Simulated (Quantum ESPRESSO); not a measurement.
# CdS (Hawleyite): what a setting does to the phonons, part 2 of 3

Wanted: convergence of the phonon frequencies of CdS (Hawleyite).

Quantum ESPRESSO 7.5; DFT LDA, scalar-relativistic, plane waves, GBRV ultrasoft pseudopotentials.

So far. Step 4 (Relaxation): Little changed from the start: no atom moved by 0.005 Å and no cell edge by 0.1 %. Step 5 (Self-consistent run for the response): The cell stands at -0.021 GPa, close enough for phonons. The relaxed cell has a = 5.762 Å (conventional setting).

## (6) Zone-centre response

At q = 0 one unit cell holds all displacements; symmetry groups them into irreducible representations that are solved one by one. The response to a field gives ε∞ and the Born charges, which polar modes need.

The input, ph.in:

```
phonons
&inputph
   prefix = 'x'
   outdir = './tmp'
   fildyn = 'g.dyn'
   tr2_ph = 1.0d-18
   epsil = .true.
/
0.000000000000 0.000000000000 0.000000000000
```

The run is started by

```console
$ OMP_NUM_THREADS=1 mpirun -n 4 ph.x -nk 4 -in ph.in > ph.out
```

Log:

```text
[banners, grids, parts of the stress and lines that vanish by symmetry left out]
[banner, memory and clock lines left out]
Program PHONON v.7.5

     ./tmp/x.save/

     IMPORTANT: XC functional enforced from input :
     Exchange-correlation= PZ
                           (   1   1   0   0   0   0   0)
     Any further DFT definition will be discarded
     Please, verify this is what you really want

     G-vector sticks info

     Check: negative core charge=   -0.000002

     negative rho (up, down):  2.144E-02 0.000E+00
     Reading collected, re-writing distributed wavefunctions in ./tmp/

     Number and degeneracy of irreps per q-point
       N         xq(1)         xq(2)         xq(3)   N irreps
       1   0.000000000   0.000000000   0.000000000       2
        3   3

     Calculation of q =    0.0000000   0.0000000   0.0000000

     phonons

     bravais-lattice index     =            0
     lattice parameter (alat)  =       7.6994  a.u.
     unit-cell volume          =     322.7393 (a.u.)^3
     number of atoms/cell      =            2
     number of atomic types    =            2
     kinetic-energy cut-off    =      40.0000  Ry
     charge density cut-off    =     240.0000  Ry
     convergence threshold     =      1.0E-18
     beta                      =       0.7000
     number of iterations used =            4
     Exchange-correlation= PZ
                           (   1   1   0   0   0   0   0)

     celldm(1)=    7.69938  celldm(2)=    0.00000  celldm(3)=    0.00000
     celldm(4)=    0.00000  celldm(5)=    0.00000  celldm(6)=    0.00000

     crystal axes: (cart. coord. in units of alat)
               a(1) = ( -0.7071  0.0000  0.7071 )
               a(2) = (  0.0000  0.7071  0.7071 )
               a(3) = ( -0.7071  0.7071  0.0000 )

     reciprocal axes: (cart. coord. in units 2 pi/alat)
               b(1) = ( -0.7071 -0.7071  0.7071 )
               b(2) = (  0.7071  0.7071  0.7071 )
               b(3) = ( -0.7071  0.7071 -0.7071 )

     Atoms inside the unit cell:

     Cartesian axes

     site n.  atom      mass           positions (alat units)
        1  Cd    112.4140   tau(    1) = (    0.00000    0.00000    0.00000  )
        2  S      32.0600   tau(    2) = (   -0.35355    0.35355    0.35355  )

     Computing dynamical matrix for
                    q = (   0.0000000   0.0000000   0.0000000 )

     25 Sym.Ops. (with q -> -q+G )

     G cutoff =  360.3817  (  20179 G-vectors)     FFT grid: ( 40, 40, 40)
     G cutoff =  240.2545  (  11017 G-vectors)  smooth grid: ( 32, 32, 32)
     number of k points=    29
                       cart. coord. in units 2pi/alat
        k(    1) = (   0.0000000   0.0000000   0.0000000), wk =   0.0039062
        k(    2) = (  -0.0883883   0.0883883  -0.0883883), wk =   0.0312500
        k(    3) = (  -0.1767767   0.1767767  -0.1767767), wk =   0.0312500
        [... further k-points left out ...]

     PseudoPot. # 1 for Cd read from file:
     ./pseudo/Cd.upf
     Pseudo is Ultrasoft + core correction, Zval = 12.0
     Using radial grid of  889 points,  6 beta functions with:
                l(1) =   0
                l(2) =   0
                l(3) =   1
                l(4) =   1
                l(5) =   2
                l(6) =   2
     Q(r) pseudized with  6 coefficients,  rinner =    1.000   1.000   1.000
                                                       1.000   1.000

     PseudoPot. # 2 for S  read from file:
     ./pseudo/S.upf
     Pseudo is Ultrasoft + core correction, Zval =  6.0
     Using radial grid of  907 points,  6 beta functions with:
                l(1) =   0
                l(2) =   0
                l(3) =   1
                l(4) =   1
                l(5) =   2
                l(6) =   2
     Q(r) pseudized with  8 coefficients,  rinner =    1.300   1.300   1.300
                                                       1.300   1.300

     Mode symmetry, T_d (-43m)  point group:

     Electric field:
     Dielectric constant
     Born effective charges as d Force / d E

     Atomic displacements:
     There are    2 irreducible representations

     Representation     1      3 modes -  To be done

     Representation     2      3 modes -  To be done

     Alpha used in Ewald sum =   2.4000

     negative rho (up, down):  2.144E-02 0.000E+00

     Electric Fields Calculation

      iter #   1   av.it.:   8.4
      thresh= 1.000E-02 alpha_mix =  0.700 |ddv_scf|^2 =  1.944E-07

      iter #   2   av.it.:  16.7
      thresh= 4.409E-05 alpha_mix =  0.700 |ddv_scf|^2 =  1.737E-08

      iter #   3   av.it.:  16.1
      thresh= 1.318E-05 alpha_mix =  0.700 |ddv_scf|^2 =  2.006E-10

      iter #   4   av.it.:  16.4
      thresh= 1.416E-06 alpha_mix =  0.700 |ddv_scf|^2 =  7.793E-12

      iter #   5   av.it.:  16.4
      thresh= 2.792E-07 alpha_mix =  0.700 |ddv_scf|^2 =  5.639E-13

      iter #   6   av.it.:  16.3
      thresh= 7.509E-08 alpha_mix =  0.700 |ddv_scf|^2 =  3.309E-15

      iter #   7   av.it.:  16.5
      thresh= 5.752E-09 alpha_mix =  0.700 |ddv_scf|^2 =  7.233E-17

      iter #   8   av.it.:  16.7
      thresh= 8.505E-10 alpha_mix =  0.700 |ddv_scf|^2 =  3.710E-19

     End of electric fields calculation

          Dielectric constant in cartesian axis

          (       7.676866641      -0.000000000       0.000000000 )
          (      -0.000000000       7.676866641      -0.000000000 )
          (       0.000000000       0.000000000       7.676866641 )

          Effective charges (d Force / dE) in cartesian axis without acoustic sum rule applied (asr)

           atom    1  Cd    Mean Z*:        2.18226
      Ex  (        2.18226        0.00000        0.00000 )
      Ey  (        0.00000        2.18226       -0.00000 )
      Ez  (       -0.00000       -0.00000        2.18226 )
           atom    2  S     Mean Z*:       -2.20129
      Ex  (       -2.20129        0.00000        0.00000 )
      Ey  (        0.00000       -2.20129        0.00000 )
      Ez  (        0.00000        0.00000       -2.20129 )

          Effective charges Sum: Mean:       -0.01903
             -0.01903        0.00000        0.00000
              0.00000       -0.01903        0.00000
              0.00000        0.00000       -0.01903

          Effective charges (d Force / dE) in cartesian axis with asr applied:
           atom    1  Cd    Mean Z*:        2.19178
      E*x (        2.19178       -0.00000        0.00000 )
      E*y (        0.00000        2.19178       -0.00000 )
      E*z (       -0.00000       -0.00000        2.19178 )
           atom    2  S     Mean Z*:       -2.19178
      E*x (       -2.19178        0.00000       -0.00000 )
      E*y (       -0.00000       -2.19178        0.00000 )
      E*z (        0.00000        0.00000       -2.19178 )

     Representation #   1 modes #   1   2   3

     Self-consistent Calculation

      iter #   1   av.it.:   7.1
      thresh= 1.000E-02 alpha_mix =  0.700 |ddv_scf|^2 =  1.721E-07

      iter #   2   av.it.:  17.0
      thresh= 4.148E-05 alpha_mix =  0.700 |ddv_scf|^2 =  2.158E-08

      iter #   3   av.it.:  16.6
      thresh= 1.469E-05 alpha_mix =  0.700 |ddv_scf|^2 =  2.209E-10

      iter #   4   av.it.:  16.9
      thresh= 1.486E-06 alpha_mix =  0.700 |ddv_scf|^2 =  6.766E-12

      iter #   5   av.it.:  16.8
      thresh= 2.601E-07 alpha_mix =  0.700 |ddv_scf|^2 =  1.891E-13

      iter #   6   av.it.:  17.0
      thresh= 4.349E-08 alpha_mix =  0.700 |ddv_scf|^2 =  8.114E-16

[...]
End of self-consistent calculation

     Convergence has been achieved

     Representation #   2 modes #   4   5   6

     Self-consistent Calculation

[...]
iter #   2   av.it.:  16.7
      thresh= 1.333E-04 alpha_mix =  0.700 |ddv_scf|^2 =  2.569E-07

      iter #   3   av.it.:  16.8
      thresh= 5.069E-05 alpha_mix =  0.700 |ddv_scf|^2 =  2.882E-10

      iter #   4   av.it.:  17.6
      thresh= 1.698E-06 alpha_mix =  0.700 |ddv_scf|^2 =  1.232E-11

      iter #   5   av.it.:  17.6
      thresh= 3.509E-07 alpha_mix =  0.700 |ddv_scf|^2 =  2.409E-13

      iter #   6   av.it.:  17.2
      thresh= 4.908E-08 alpha_mix =  0.700 |ddv_scf|^2 =  7.267E-16

      iter #   7   av.it.:  17.5
      thresh= 2.696E-09 alpha_mix =  0.700 |ddv_scf|^2 =  1.848E-17

      iter #   8   av.it.:  17.2
      thresh= 4.299E-10 alpha_mix =  0.700 |ddv_scf|^2 =  2.535E-19

     End of self-consistent calculation

     Convergence has been achieved

     Number of q in the star =    1
     List of q in the star:
          1   0.000000000   0.000000000   0.000000000

          Dielectric constant in cartesian axis

          (       7.676866641      -0.000000000       0.000000000 )
          (      -0.000000000       7.676866641      -0.000000000 )
          (       0.000000000       0.000000000       7.676866641 )

          Effective charges (d Force / dE) in cartesian axis without acoustic sum rule applied (asr)

           atom    1  Cd    Mean Z*:        2.18226
      Ex  (        2.18226        0.00000        0.00000 )
      Ey  (        0.00000        2.18226       -0.00000 )
      Ez  (       -0.00000       -0.00000        2.18226 )
           atom    2  S     Mean Z*:       -2.20129
      Ex  (       -2.20129        0.00000        0.00000 )
      Ey  (        0.00000       -2.20129        0.00000 )
      Ez  (        0.00000        0.00000       -2.20129 )

          Effective charges Sum: Mean:       -0.01903
             -0.01903        0.00000        0.00000
              0.00000       -0.01903        0.00000
              0.00000        0.00000       -0.01903

          Effective charges (d Force / dE) in cartesian axis with asr applied:
           atom    1  Cd    Mean Z*:        2.19178
      E*x (        2.19178       -0.00000        0.00000 )
      E*y (        0.00000        2.19178       -0.00000 )
      E*z (       -0.00000       -0.00000        2.19178 )
           atom    2  S     Mean Z*:       -2.19178
      E*x (       -2.19178        0.00000       -0.00000 )
      E*y (       -0.00000       -2.19178        0.00000 )
      E*z (        0.00000        0.00000       -2.19178 )

     Diagonalizing the dynamical matrix

     q = (    0.000000000   0.000000000   0.000000000 )

 **************************************************************************
     freq (    1) =      -0.241875 [THz] =      -8.068094 [cm-1]
     freq (    2) =      -0.241875 [THz] =      -8.068094 [cm-1]
     freq (    3) =      -0.241875 [THz] =      -8.068094 [cm-1]
     freq (    4) =       7.349611 [THz] =     245.156618 [cm-1]
     freq (    5) =       7.349611 [THz] =     245.156618 [cm-1]
     freq (    6) =       7.349611 [THz] =     245.156618 [cm-1]
 **************************************************************************

     Mode symmetry, T_d (-43m)  point group:

     freq (   1-   3) =         -8.1  [cm-1]   --> T_2  G_15 P_4   I+R
     freq (   4-   6) =        245.2  [cm-1]   --> T_2  G_15 P_4   I+R
```

Elapsed: 64 s, on 4 MPI ranks of Intel Xeon Platinum 8259CL at 2.50GHz (Skylake/Cascade Lake), shared host; 4.2 min of CPU time.

This step gave:

```yaml
miss_of_the_charge_sum_rule: 0.01903 e
largest_acoustic_frequency_at_the_zone_centre_before_the_sum_rule: -8.07 cm⁻¹
highest_optical_zone_centre_mode_no_lo_to_term: 245.2 cm⁻¹
lowest_optical_zone_centre_mode: 245.2 cm⁻¹
mean_high_frequency_dielectric_constant: 7.677
largest_born_charge_in_size_third_of_the_trace: 2.201 e
```

Born charge (rows field, columns displacement), before the sum rule (e), principal values of the symmetric part by kind of site:

```csv
atom,atoms with these values,low,middle,high,mean
Cd1,1,2.18,2.18,2.18,2.18
S2,1,-2.20,-2.20,-2.20,-2.20
```

In full for S2:

```
-2.20  0.00  0.00
 0.00 -2.20  0.00
 0.00  0.00 -2.20
```

High-frequency dielectric tensor:

```
7.68 0.00 0.00
0.00 7.68 0.00
0.00 0.00 7.68
```

The acoustic modes at Γ come out as far as 8.1 cm⁻¹ from zero, where they should vanish, a small numerical error; the Born charges miss their sum rule by 0.019 e, which is good.

## (7) Modes with the sum rule

A rigid shift of the crystal must cost nothing, but grids and finite bases break this; the acoustic sum rule is imposed before the matrix is diagonalised again. With Born charges the intensities follow, and the static dielectric tensor.

The input, dynmat.in:

```
&input
   fildyn = 'g.dyn'
   asr = 'simple'
   fileig = 'dynmat.eig'
   lperm = .true.
/
```

The run is started by

```console
$ dynmat.x -in dynmat.in > dynmat.out
```

Log:

```text
[banner, memory and clock lines left out]
Program DYNMAT v.7.5

     Reading Dynamical Matrix from file g.dyn
     ...Force constants read
     ...epsilon and Z* read
     A direction for q was not specified:TO-LO splitting will be absent

     Polarizability (A^3 units)
     multiply by 0.310018 for Clausius-Mossotti correction
        25.410788   -0.000000    0.000000
        -0.000000   25.410788    0.000000
         0.000000   -0.000000   25.410788

     IR activities are in (D/A)^2/amu units

# mode   [cm-1]    [THz]      IR
    1      0.00    0.0000    0.0000
    2      0.00    0.0000    0.0000
    3      0.00    0.0000    0.0000
    4    245.28    7.3534    4.4429
    5    245.28    7.3534    4.4429
    6    245.28    7.3534    4.4429

Electronic dielectric permittivity tensor (relative, adimensional)
         7.676867   -0.000000    0.000000
        -0.000000    7.676867    0.000000
         0.000000   -0.000000    7.676867

 ... with zone-center polar mode contributions
        10.970186    0.000000    0.000000
         0.000000   10.970186    0.000000
         0.000000    0.000000   10.970186
```

Run time: 0.63 s. Hardware: 1 thread.

Read from the output:

```yaml
highest_optical_zone_centre_mode_no_lo_to_term: 245.3 cm⁻¹
lowest_optical_zone_centre_mode: 245.3 cm⁻¹
mean_static_dielectric_constant: 10.97
```

Unit eigenvectors of the mass-weighted matrix after the sum rule; no LO-TO term. Modes at Γ, with each element's share of the kinetic energy:

```csv
mode,frequency (cm⁻¹),symmetry,Cd %,S %
1,0.0,acoustic,78,22
2,0.0,acoustic,78,22
3,0.0,acoustic,78,22
4,245.3,T2,22,78
5,245.3,T2,22,78
6,245.3,T2,22,78
```

Displacements in mode 5 (245.3 cm⁻¹), the largest set to 1:
```
Cd1  0.00  0.00 -0.29
S2   0.00  0.00  1.00
```

Degenerate modes summed, no LO-TO term. Lines of the infrared spectrum (strongest = 100):

```csv
position (cm⁻¹),lines merged,label,"IR intensity, relative"
245,3,T2,100
```

Static dielectric tensor (ions relaxed, fixed cell):

```
10.97  0.00  0.00
 0.00 10.97  0.00
 0.00  0.00 10.97
```

The rule moves no optical mode by more than 0.2 cm⁻¹.

## (8) The LO-TO splitting (1 0 0)

A longitudinal polar mode sets up a macroscopic field that stiffens it; the term hangs on the direction from which q goes to zero.

The input, dynmat.in:

```
&input
   fildyn = 'g.dyn'
   asr = 'simple'
   fileig = 'dynmat.eig'
   q(1) = 1.0
   q(2) = 0.0
   q(3) = 0.0
/
```

The run is started by

```console
$ dynmat.x -in dynmat.in > dynmat.out
```

Log:

```text
[banner, memory and clock lines left out]
Program DYNMAT v.7.5

     Reading Dynamical Matrix from file g.dyn
     ...Force constants read
     ...epsilon and Z* read

     Polarizability (A^3 units)
     multiply by 0.310018 for Clausius-Mossotti correction
        25.410788   -0.000000    0.000000
        -0.000000   25.410788    0.000000
         0.000000   -0.000000   25.410788

     IR activities are in (D/A)^2/amu units

# mode   [cm-1]    [THz]      IR
    1     -0.00   -0.0000    0.0000
    2      0.00    0.0000    0.0000
    3      0.00    0.0000    0.0000
    4    245.28    7.3534    4.4429
    5    245.28    7.3534    4.4429
    6    293.21    8.7902    4.4429
```

The job ended after 0.63 s (1 thread).

Read from the output:

- highest mode moved by the LO-TO term: 293.2 cm⁻¹

Zone-centre frequencies as printed; negative means imaginary. Modes:

```csv
mode,frequency (cm⁻¹)
1,0
2,0
3,0
4,245.3
5,245.3
6,293.2
```

The field moves one mode, from 245 to 293 cm⁻¹; the others stay.

## (9) Ground state, k mesh 2×2×2

The response is a sum over the zone, so the k mesh is scanned at a fixed cell.

The input, scf.in:

```
&control
   calculation = 'scf'
   prefix = 'x'
   outdir = './tmp'
   pseudo_dir = './pseudo'
   tprnfor = .true.
   tstress = .true.
/
&system
   ibrav = 0
   nat = 2
   ntyp = 2
   ecutwfc = 40.0
   ecutrho = 240.0
   occupations = 'fixed'
   nbnd = 11
/
&electrons
   conv_thr = 1.0d-12
   mixing_beta = 0.7
   electron_maxstep = 100
/
ATOMIC_SPECIES
 Cd    112.4140  Cd.upf
 S      32.0600  S.upf
CELL_PARAMETERS angstrom
    -2.880990088    0.000000000    2.880990088
     0.000000000    2.880990088    2.880990088
    -2.880990088    2.880990088    0.000000000
ATOMIC_POSITIONS crystal
 Cd     0.000000000   0.000000000   0.000000000
 S      0.250000000   0.250000000   0.250000000
K_POINTS automatic
 2 2 2 0 0 0
```

The run is started by

```console
$ OMP_NUM_THREADS=1 mpirun -n 4 pw.x -nk 2 -in scf.in > scf.out
```

Log:

```text
[banners, grids, parts of the stress and lines that vanish by symmetry left out]
[banner, memory and clock lines left out]
Program PWSCF v.7.5

[...]
kinetic-energy cutoff     =      40.0000  Ry
     charge density cutoff     =     240.0000  Ry
     scf convergence threshold =      1.0E-12
[...]
Exchange-correlation=  SLA  PZ   NOGX NOGC
                           (   1   1   0   0   0   0   0)
[...]
24 Sym. Ops. (no inversion) found
[...]
number of k points=     3
[...]
c_bands:  1 eigenvalues not converged
[...]
End of self-consistent calculation
[...]
highest occupied, lowest unoccupied level (ev):     6.1714    6.8648
!    total energy              =    -138.61879181 Ry
[...]
convergence has been achieved in  14 iterations
[...]
atom    1 type  1   force =     0.00000000   -0.00000000    0.00000000
     atom    2 type  2   force =    -0.00000000   -0.00000000   -0.00000000
     Total force =     0.000000     Total SCF correction =     0.000000
[...]
total   stress  (Ry/bohr**3)                   (kbar)     P=       35.15
[...]
XML data file, charge density, pseudopotentials, collected wavefunctions
```

It took 3.2 s on 4 MPI ranks.

## (10) Linear response at Γ, k mesh 2×2×2

It starts from a fresh copy of the ground state of step 9.

ph.in, as its differences from that of step 6:

```diff
@@ -4,3 +4,3 @@
    outdir = './tmp'
-   fildyn = 'g.dyn'
+   fildyn = 's.dyn'
    tr2_ph = 1.0d-18
```

The run is started by

```console
$ OMP_NUM_THREADS=1 mpirun -n 4 ph.x -nk 2 -in ph.in > ph.out
```

Log:

```text
[banners, grids, parts of the stress and lines that vanish by symmetry left out]
[banner, memory and clock lines left out]
Program PHONON v.7.5

[...]
Exchange-correlation= PZ
                           (   1   1   0   0   0   0   0)
[...]
kinetic-energy cut-off    =      40.0000  Ry
     charge density cut-off    =     240.0000  Ry
     convergence threshold     =      1.0E-18
[...]
Exchange-correlation= PZ
                           (   1   1   0   0   0   0   0)
[...]
q = (   0.0000000   0.0000000   0.0000000 )
     25 Sym.Ops. (with q -> -q+G )
     G cutoff =  360.3817  (  10090 G-vectors)     FFT grid: ( 40, 40, 40)
     G cutoff =  240.2545  (   5507 G-vectors)  smooth grid: ( 32, 32, 32)
     number of k points=     3
[...]
Mode symmetry, T_d (-43m)  point group:
[...]
Dielectric constant
[...]
End of electric fields calculation
          Dielectric constant in cartesian axis
[...]
Ey  (        0.00000        6.67542       -0.00000 )
      Ez  (       -0.00000        0.00000        6.67542 )
           atom    2  S     Mean Z*:      -12.68367
      Ex  (      -12.68367       -0.00000        0.00000 )
      Ey  (       -0.00000      -12.68367       -0.00000 )
      Ez  (        0.00000       -0.00000      -12.68367 )
          Effective charges Sum: Mean:       -6.00825
[...]
Effective charges (d Force / dE) in cartesian axis with asr applied:
           atom    1  Cd    Mean Z*:        9.67955
[...]
atom    2  S     Mean Z*:       -9.67955
[...]
q = (    0.000000000   0.000000000   0.000000000 )
[...]
freq (    1) =      -0.165099 [THz] =      -5.507125 [cm-1]
     freq (    2) =      -0.165099 [THz] =      -5.507125 [cm-1]
     freq (    3) =      -0.165099 [THz] =      -5.507125 [cm-1]
     freq (    4) =       7.388969 [THz] =     246.469467 [cm-1]
     freq (    5) =       7.388969 [THz] =     246.469467 [cm-1]
     freq (    6) =       7.388969 [THz] =     246.469467 [cm-1]
[...]
Mode symmetry, T_d (-43m)  point group:
     freq (   1-   3) =         -5.5  [cm-1]   --> T_2  G_15 P_4   I+R
     freq (   4-   6) =        246.5  [cm-1]   --> T_2  G_15 P_4   I+R
```

The job ended after 17 s (4 MPI ranks).

(Continued in part 3 of 3.)

[Host names and launcher messages were left out of these logs when they were recorded.]

[Logs are printed without paths, hosts, clocks, repeated set-up lines and the standing remarks that a program may print on its own settings, such as how far it seeks lower states.]

[Hosts, paths, dates, database ids (printed as entryN), source tags and the programs' standing remarks are cut or masked in the printed files.]
